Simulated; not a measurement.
Entries from a set of simulations; values are calculated unless marked as measured.

## Zr (Im-3m, 1 atom in the cell): from the cell to its phonons

Symmetry: Im-3m, No. 229, cubic system. Conventional cell: a = 3.521 Å, b = 3.521 Å, c = 3.521 Å, α = 90.00°, β = 90.00°, γ = 90.00°. Nearest to Zr lie 8 Zr at 3.05 Å.

```
Zr
1.0
    -1.76053    1.76053    1.76053
     1.76053   -1.76053    1.76053
     1.76053    1.76053   -1.76053
Zr
1
Direct
  0.00000 0.00000 0.00000
```

| Property | Result |
| --- | --- |
| method | DFT PBEsol, scalar-relativistic, plane waves, PAW; PAW set soft_1 |
| program | unnamed code |
| settings of one run | cutoff 420 eV, 16×16×16 k-mesh, 4×4×4 q-mesh, Methfessel-Paxton occupations, smearing width 0.2 eV, PAW set soft 1 |
| cost | 2 runs, 2.9 min in all on 4 threads of Arm Neoverse N1, shared host (the runs of this entry) |
| notes | This is not the structure that Zr takes at ambient pressure and room temperature (hexagonal, No. 194); it is a model or a phase of other conditions. The program’s warnings: vibrations at or below zero. With no gap, or one that is small against the smearing, the frequencies hang on the k mesh and the smearing, most of all near Kohn anomalies. The PAW files were made for PBE and serve the other functionals too. These are harmonic frequencies at zero temperature: anharmonic shifts, linewidths and thermal expansion are left out. |
| space group (within 0.01 Å) | Im-3m |
| volume per atom | 21.8 Å³ |
| electronic character | no gap on this mesh |
| lowest mode on the q mesh (acoustic modes at Γ apart) | -74.9 cm⁻¹ |
| highest frequency on the path or at a solved wavevector | 180 cm⁻¹ |
| imaginary modes on the 4×4×4 q mesh | yes |

Modes are clearly imaginary (beyond 10i cm⁻¹) at 3 of the 8 irreducible wavevectors, most at q = (0, 0, -0.5) (74.9i cm⁻¹), so this structure is not a minimum of the energy. With no gap, or one that is small against the smearing, the frequencies hang on the k mesh and the smearing, most of all near Kohn anomalies.

[Logs are printed without paths, hosts, clocks, repeated set-up lines and the standing remarks that a program may print on its own settings, such as how far it seeks lower states.]

[Hosts, paths, dates, database ids (printed as entryN), source tags and the programs' standing remarks are cut or masked in the printed files.]
